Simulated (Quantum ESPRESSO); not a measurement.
# Carriers in SrO, part 2 of 5

Aim: where do the bands of SrO have their extrema, how heavy are electrons and holes, and what Seebeck coefficient follows?

Quantum ESPRESSO 7.5; DFT LDA, scalar-relativistic, plane waves, PseudoDojo norm-conserving pseudopotentials.

So far, gap on the ground-state mesh (eV): step 2 (a first look on a coarse mesh) 2.47.

**3. Relaxation**

Band edges move by tens of meV for each per cent of volume, so cell and ions are relaxed before anything is read from the bands.

relax.in

```
 &control
    calculation='vc-relax',
    prefix='x',
    outdir='./tmp',
    pseudo_dir='./pseudo',
    tprnfor=.true.,
    tstress=.true.,
    forc_conv_thr=2.0d-05,
    etot_conv_thr=1.0d-07,
    nstep=40,
 /
 &system
    ibrav=0,
    nat=4,
    ntyp=2,
    ecutwfc=84.0,
    occupations='fixed',
    nbnd=18,
 /
 &electrons
    conv_thr=1.0d-11,
    mixing_beta=0.7,
    electron_maxstep=100,
 /
 &ions
 /
 &cell
    press_conv_thr=0.1,
 /
ATOMIC_SPECIES
 Sr     87.6200  Sr.upf
 O      15.9990  O.upf
CELL_PARAMETERS angstrom
     4.275465927    0.000000000    0.000000000
    -2.137732963    3.702662106    0.000000000
     0.000000000    0.000000000    5.155595000
ATOMIC_POSITIONS crystal
 Sr     0.333333333   0.666666667   0.938128000
 Sr     0.666666667   0.333333333   0.438128000
 O      0.333333333   0.666666667   0.436872000
 O      0.666666667   0.333333333   0.936872000
K_POINTS automatic
 6 6 6 0 0 0
```

Launch:

```
$ OMP_NUM_THREADS=1 mpirun -n 4 pw.x -nk 4 -in relax.in > relax.out
```

The program printed:

```text
[banner, memory and clock lines left out]
Program PWSCF v.7.5

     Message from routine setup:
     using ibrav=0 with symmetry is DISCOURAGED, use correct ibrav instead

     G-vector sticks info

     bravais-lattice index     =            0
     lattice parameter (alat)  =       8.0795  a.u.
     unit-cell volume          =     550.7734 (a.u.)^3
     number of atoms/cell      =            4
     number of atomic types    =            2
     number of electrons       =        32.00
     number of Kohn-Sham states=           18
     kinetic-energy cutoff     =      84.0000  Ry
     charge density cutoff     =     336.0000  Ry
     scf convergence threshold =      1.0E-11
     mixing beta               =       0.7000
     number of iterations used =            8  plain     mixing
     energy convergence thresh.=      1.0E-07
     force convergence thresh. =      2.0E-05
     press convergence thresh. =      1.0E-01
     Exchange-correlation= SLA  PW   NOGX NOGC
                           (   1   4   0   0   0   0   0)
     nstep                     =           40

     celldm(1)=   8.079460  celldm(2)=   0.000000  celldm(3)=   0.000000
     celldm(4)=   0.000000  celldm(5)=   0.000000  celldm(6)=   0.000000

     crystal axes: (cart. coord. in units of alat)
               a(1) = (   1.000000   0.000000   0.000000 )
               a(2) = (  -0.500000   0.866025   0.000000 )
               a(3) = (   0.000000   0.000000   1.205856 )

     reciprocal axes: (cart. coord. in units 2 pi/alat)
               b(1) = (  1.000000  0.577350 -0.000000 )
               b(2) = (  0.000000  1.154701  0.000000 )
               b(3) = (  0.000000 -0.000000  0.829287 )

     PseudoPot. # 1 for Sr read from file:
     ./pseudo/Sr.upf
     Pseudo is Norm-conserving + core correction, Zval = 10.0
     Using radial grid of 1812 points,  6 beta functions with:
                l(1) =   0
                l(2) =   0
                l(3) =   1
                l(4) =   1
                l(5) =   2
                l(6) =   2

     PseudoPot. # 2 for O  read from file:
     ./pseudo/O.upf
     Pseudo is Norm-conserving + core correction, Zval =  6.0
     Using radial grid of  926 points,  5 beta functions with:
                l(1) =   0
                l(2) =   0
                l(3) =   1
                l(4) =   1
                l(5) =   2

     atomic species   valence    mass     pseudopotential
     Sr               10.00    87.62000     Sr( 1.00)
     O                 6.00    15.99900     O ( 1.00)

     12 Sym. Ops. (no inversion) found ( 6 have fractional translation)

   Cartesian axes

     site n.     atom                  positions (alat units)
         1        Sr     tau(   1) = (  -0.0000000   0.5773503   1.1312470  )
         2        Sr     tau(   2) = (   0.5000000   0.2886751   0.5283192  )
         3        O      tau(   3) = (  -0.0000000   0.5773503   0.5268046  )
         4        O      tau(   4) = (   0.5000000   0.2886751   1.1297325  )

     number of k points=    28
                       cart. coord. in units 2pi/alat
        k(    1) = (   0.0000000   0.0000000   0.0000000), wk =   0.0092593
        k(    2) = (   0.0000000   0.0000000   0.1382144), wk =   0.0185185
        k(    3) = (   0.0000000   0.0000000   0.2764289), wk =   0.0185185
        k(    4) = (   0.0000000   0.0000000  -0.4146433), wk =   0.0092593
        k(    5) = (   0.0000000   0.1924501   0.0000000), wk =   0.0555556
        k(    6) = (   0.0000000   0.1924501   0.1382144), wk =   0.1111111
        k(    7) = (   0.0000000   0.1924501   0.2764289), wk =   0.1111111
        k(    8) = (   0.0000000   0.1924501  -0.4146433), wk =   0.0555556
        k(    9) = (   0.0000000   0.3849002   0.0000000), wk =   0.0555556
        k(   10) = (   0.0000000   0.3849002   0.1382144), wk =   0.1111111
        k(   11) = (   0.0000000   0.3849002   0.2764289), wk =   0.1111111
        k(   12) = (   0.0000000   0.3849002  -0.4146433), wk =   0.0555556
        k(   13) = (   0.0000000  -0.5773503   0.0000000), wk =   0.0277778
        k(   14) = (   0.0000000  -0.5773503   0.1382144), wk =   0.0555556
        k(   15) = (   0.0000000  -0.5773503   0.2764289), wk =   0.0555556
        k(   16) = (   0.0000000  -0.5773503  -0.4146433), wk =   0.0277778
[...]
Dense  grid:    57291 G-vectors     FFT dimensions: (  48,  48,  60)

     Initial potential from superposition of free atoms

     starting charge      31.9858, renormalised to      32.0000
     Starting wfcs are   18 randomized atomic wfcs

     per-process dynamical memory:    52.1 Mb

     Self-consistent Calculation

     iteration #  1     ecut=    84.00 Ry     beta= 0.70
     Davidson diagonalization with overlap
     ethr =  1.00E-02,  avg # of iterations =  5.4

     total energy              =    -202.75441678 Ry
     estimated scf accuracy    <       1.59679718 Ry

     iteration #  2     ecut=    84.00 Ry     beta= 0.70
     Davidson diagonalization with overlap
     ethr =  4.99E-03,  avg # of iterations =  4.5

     total energy              =    -202.56573061 Ry
     estimated scf accuracy    <       5.76640010 Ry

     iteration #  3     ecut=    84.00 Ry     beta= 0.70
     Davidson diagonalization with overlap
     ethr =  4.99E-03,  avg # of iterations =  3.8

     total energy              =    -203.60142085 Ry
     estimated scf accuracy    <       0.03460767 Ry

     iteration #  4     ecut=    84.00 Ry     beta= 0.70
     Davidson diagonalization with overlap
     ethr =  1.08E-04,  avg # of iterations =  2.9

     total energy              =    -203.60822666 Ry
     estimated scf accuracy    <       0.00527119 Ry

     iteration #  5     ecut=    84.00 Ry     beta= 0.70
     Davidson diagonalization with overlap
     ethr =  1.65E-05,  avg # of iterations =  2.8

     total energy              =    -203.60844830 Ry
     estimated scf accuracy    <       0.00116611 Ry

     iteration #  6     ecut=    84.00 Ry     beta= 0.70
     Davidson diagonalization with overlap
     ethr =  3.64E-06,  avg # of iterations =  3.1

     total energy              =    -203.60843566 Ry
     estimated scf accuracy    <       0.00025742 Ry

     iteration #  7     ecut=    84.00 Ry     beta= 0.70
     Davidson diagonalization with overlap
     ethr =  8.04E-07,  avg # of iterations =  3.5

     total energy              =    -203.60850835 Ry
     estimated scf accuracy    <       0.00002811 Ry

     iteration #  8     ecut=    84.00 Ry     beta= 0.70
     Davidson diagonalization with overlap
     ethr =  8.78E-08,  avg # of iterations =  2.0

     total energy              =    -203.60850764 Ry
[...]
3        O      tau(   3) = (  -0.0000000   0.5653712   0.5163906  )
         4        O      tau(   4) = (   0.4896258   0.2826856   1.1065411  )

     number of k points=    28
                       cart. coord. in units 2pi/alat
[...]
k(   21) = (   0.1701980   0.4913193  -0.0000000), wk =   0.1111111
        k(   22) = (   0.1701980   0.4913193   0.1412069), wk =   0.2222222
        k(   23) = (   0.1701980   0.4913193   0.2824138), wk =   0.2222222
        k(   24) = (   0.1701980   0.4913193  -0.4236207), wk =   0.1111111
        k(   25) = (   0.3403960   0.5895831  -0.0000000), wk =   0.0185185
        k(   26) = (   0.3403960   0.5895831   0.1412069), wk =   0.0370370
        k(   27) = (   0.3403960   0.5895831   0.2824138), wk =   0.0370370
        k(   28) = (   0.3403960   0.5895831  -0.4236207), wk =   0.0185185

     Dense  grid:    53707 G-vectors     FFT dimensions: (  48,  48,  60)

     Initial potential from superposition of free atoms

     starting charge      31.9858, renormalised to      32.0000
     Starting wfcs are   18 randomized atomic wfcs

     per-process dynamical memory:    53.2 Mb

     Self-consistent Calculation

[...]
c_bands:  1 eigenvalues not converged
     c_bands:  1 eigenvalues not converged
     c_bands:  1 eigenvalues not converged
     c_bands:  1 eigenvalues not converged
[...]
total energy              =    -203.61413797 Ry
[...]
iteration #  9     ecut=    84.00 Ry     beta= 0.70
     Davidson diagonalization with overlap
     ethr =  9.19E-10,  avg # of iterations =  4.0

     total energy              =    -203.61413817 Ry
     estimated scf accuracy    <       0.00000010 Ry

     iteration # 10     ecut=    84.00 Ry     beta= 0.70
     Davidson diagonalization with overlap
     ethr =  3.08E-10,  avg # of iterations =  2.0

     total energy              =    -203.61413818 Ry
     estimated scf accuracy    <          6.1E-09 Ry

     iteration # 11     ecut=    84.00 Ry     beta= 0.70
     Davidson diagonalization with overlap
     ethr =  1.90E-11,  avg # of iterations =  3.9

     total energy              =    -203.61413818 Ry
     estimated scf accuracy    <          2.0E-09 Ry

     iteration # 12     ecut=    84.00 Ry     beta= 0.70
     Davidson diagonalization with overlap
     ethr =  6.10E-12,  avg # of iterations =  2.5

     total energy              =    -203.61413818 Ry
     estimated scf accuracy    <          2.0E-10 Ry

     iteration # 13     ecut=    84.00 Ry     beta= 0.70
     Davidson diagonalization with overlap
     ethr =  6.24E-13,  avg # of iterations =  2.0

     total energy              =    -203.61413818 Ry
     estimated scf accuracy    <          3.7E-11 Ry

     iteration # 14     ecut=    84.00 Ry     beta= 0.70
     Davidson diagonalization with overlap
     ethr =  1.16E-13,  avg # of iterations =  1.6

     total energy              =    -203.61413818 Ry
     estimated scf accuracy    <          2.5E-11 Ry

     iteration # 15     ecut=    84.00 Ry     beta= 0.70
     Davidson diagonalization with overlap
     ethr =  1.00E-13,  avg # of iterations =  2.0

     total energy              =    -203.61413818 Ry
     estimated scf accuracy    <          2.9E-12 Ry

     iteration # 16     ecut=    84.00 Ry     beta= 0.70
     Davidson diagonalization with overlap
     ethr =  1.00E-13,  avg # of iterations =  1.0

     End of self-consistent calculation

          k = 0.0000 0.0000 0.0000 (  6723 PWs)   bands (ev):

[...]
k =-0.0000-0.0000 0.1412 (  6718 PWs)   bands (ev):

[...]
k =-0.0000-0.0000 0.2824 (  6748 PWs)   bands (ev):

[...]
k = 0.0000 0.0000-0.4236 (  6736 PWs)   bands (ev):

[...]
k =-0.0000 0.1965-0.0000 (  6710 PWs)   bands (ev):

[...]
k =-0.0000 0.1965 0.1412 (  6727 PWs)   bands (ev):

[...]
k =-0.0000 0.1965 0.2824 (  6755 PWs)   bands (ev):

[...]
k =-0.0000 0.1965-0.4236 (  6732 PWs)   bands (ev):

[...]
k =-0.0000 0.3931-0.0000 (  6716 PWs)   bands (ev):

[...]
k =-0.0000 0.3931 0.1412 (  6741 PWs)   bands (ev):

[...]
k =-0.0000 0.3931 0.2824 (  6727 PWs)   bands (ev):

[...]
k =-0.0000 0.3931-0.4236 (  6736 PWs)   bands (ev):

[...]
k = 0.0000-0.5896 0.0000 (  6692 PWs)   bands (ev):

[...]
k = 0.0000-0.5896 0.1412 (  6712 PWs)   bands (ev):

[...]
k = 0.0000-0.5896 0.2824 (  6712 PWs)   bands (ev):

[...]
k = 0.0000-0.5896-0.4236 (  6724 PWs)   bands (ev):

[...]
k = 0.1702 0.2948-0.0000 (  6737 PWs)   bands (ev):

[...]
k = 0.1702 0.2948 0.1412 (  6720 PWs)   bands (ev):

[...]
k = 0.1702 0.2948 0.2824 (  6729 PWs)   bands (ev):

[...]
k = 0.1702 0.2948-0.4236 (  6756 PWs)   bands (ev):

[...]
k = 0.1702 0.4913-0.0000 (  6714 PWs)   bands (ev):

[...]
10.2616  10.2954

          k = 0.1702 0.4913 0.1412 (  6714 PWs)   bands (ev):

[...]
10.3940  10.5162

          k = 0.1702 0.4913 0.2824 (  6707 PWs)   bands (ev):

[...]
10.6589  10.9622

          k = 0.1702 0.4913-0.4236 (  6714 PWs)   bands (ev):

[...]
10.9648  10.9648

          k = 0.3404 0.5896-0.0000 (  6732 PWs)   bands (ev):

   -25.5355 -25.5355  -9.7158  -9.7158  -8.2311  -7.8219  -7.8219  -7.5793
    -6.2430  -6.2430   5.2492   5.2492   5.9278   5.9350   5.9350   6.2076
     9.8135   9.8431

          k = 0.3404 0.5896 0.1412 (  6699 PWs)   bands (ev):

   -25.5349 -25.5349  -9.8489  -9.8489  -8.1899  -7.6668  -7.6668  -7.6257
    -6.1846  -6.1846   5.1466   5.1466   5.6765   5.6765   5.9140   6.1293
     9.9462  10.0822

          k = 0.3404 0.5896 0.2824 (  6672 PWs)   bands (ev):

   -25.5335 -25.5335 -10.0658 -10.0658  -8.0758  -7.7503  -7.4260  -7.4260
    -6.0397  -6.0397   4.7677   4.7677   5.3850   5.3850   5.8912   5.9893
    10.2287  10.5524

          k = 0.3404 0.5896-0.4236 (  6690 PWs)   bands (ev):

   -25.5328 -25.5328 -10.1582 -10.1582  -7.9157  -7.9157  -7.3323  -7.3323
    -5.9522  -5.9522   4.5222   4.5222   5.3140   5.3140   5.9037   5.9037
    10.5589  10.5589

     highest occupied, lowest unoccupied level (ev):     6.2436    8.8978

!    total energy              =    -203.61413818 Ry
     estimated scf accuracy    <          4.5E-14 Ry

     The total energy is the sum of the following terms:
     one-electron contribution =     -54.21385210 Ry
     hartree contribution      =      42.98218194 Ry
     xc contribution           =     -50.17857579 Ry
     ewald contribution        =    -142.20389223 Ry

     convergence has been achieved in  16 iterations

     Forces acting on atoms (cartesian axes, Ry/au):

     atom    1 type  1   force =    -0.00000000   -0.00000000    0.00000691
     atom    2 type  1   force =    -0.00000000   -0.00000000    0.00000691
     atom    3 type  2   force =     0.00000000    0.00000000   -0.00000691
     atom    4 type  2   force =    -0.00000000   -0.00000000   -0.00000691

     Total force =     0.000014     Total SCF correction =     0.000000

     Computing stress (Cartesian axis) and pressure

          total   stress  (Ry/bohr**3)                   (kbar)     P=       -0.17
  -0.00000101   0.00000000   0.00000000           -0.15        0.00        0.00
   0.00000000  -0.00000101   0.00000000            0.00       -0.15        0.00
   0.00000000   0.00000000  -0.00000150            0.00        0.00       -0.22

     XML data file, charge density, pseudopotentials, collected wavefunctions
```

Wall time 2.4 min (4 MPI ranks of Arm Neoverse V2, shared host); peak memory 0.11 GiB.

The steps of the relaxation:

```tsv
step	energy less that of the first step (eV)	largest force (eV/Å)	volume (Å³)
1	0.0000	0.0104	81.62
2	-0.0464	0.0117	79.70
3	-0.0767	0.0122	76.84
4	-0.0769	0.0109	76.60
5	-0.0769	0.0096	76.60
6	-0.0769	0.0077	76.60
7	-0.0770	0.0045	76.60
8	-0.0770	0.0030	76.60
9	-0.0770	0.0019	76.60
10	-0.0770	0.0007	76.61
11	-0.0770	0.0002	76.61
12	-0.0766	0.0002	76.61
```

```tsv
cell as run	before	after	change
a (Å)	4.275	4.187	-2.1 %
b (Å)	4.275	4.187	-2.1 %
c (Å)	5.156	5.046	-2.1 %
volume (Å³/atom)	20.40	19.15	-6.1 %
```

Final coordinates:

```xyz
4
Lattice="4.1868 0.0000 0.0000 -2.0934 3.6258 0.0000 0.0000 0.0000 5.0463" Properties=species:S:1:pos:R:3 pbc="T T T"
Sr    0.0000    2.4172    4.7309
Sr    2.0934    1.2086    2.2077
O     0.0000    2.4172    2.2078
O     2.0934    1.2086    4.7310
```

Numbers from this step:

* free energy: -2770.3115 eV
* energy per atom: -692.5779 eV
* volume per atom: 19.15 Å³
* pressure: -0.01733 GPa
* gap on the ground-state mesh: 2.654 eV

The relaxation ends with a largest force of 1.8e-4 eV/Å.

[end of part 2 of 5]

[Launcher and loader lines and one remark on files are left out of these logs.]

[Logs are printed without paths, hosts, clocks, repeated set-up lines and the standing remarks that a program may print on its own settings, such as how far it seeks lower states.]

[Hosts, paths, dates, database ids (printed as entryN), source tags and the programs' standing remarks are cut or masked in the printed files.]
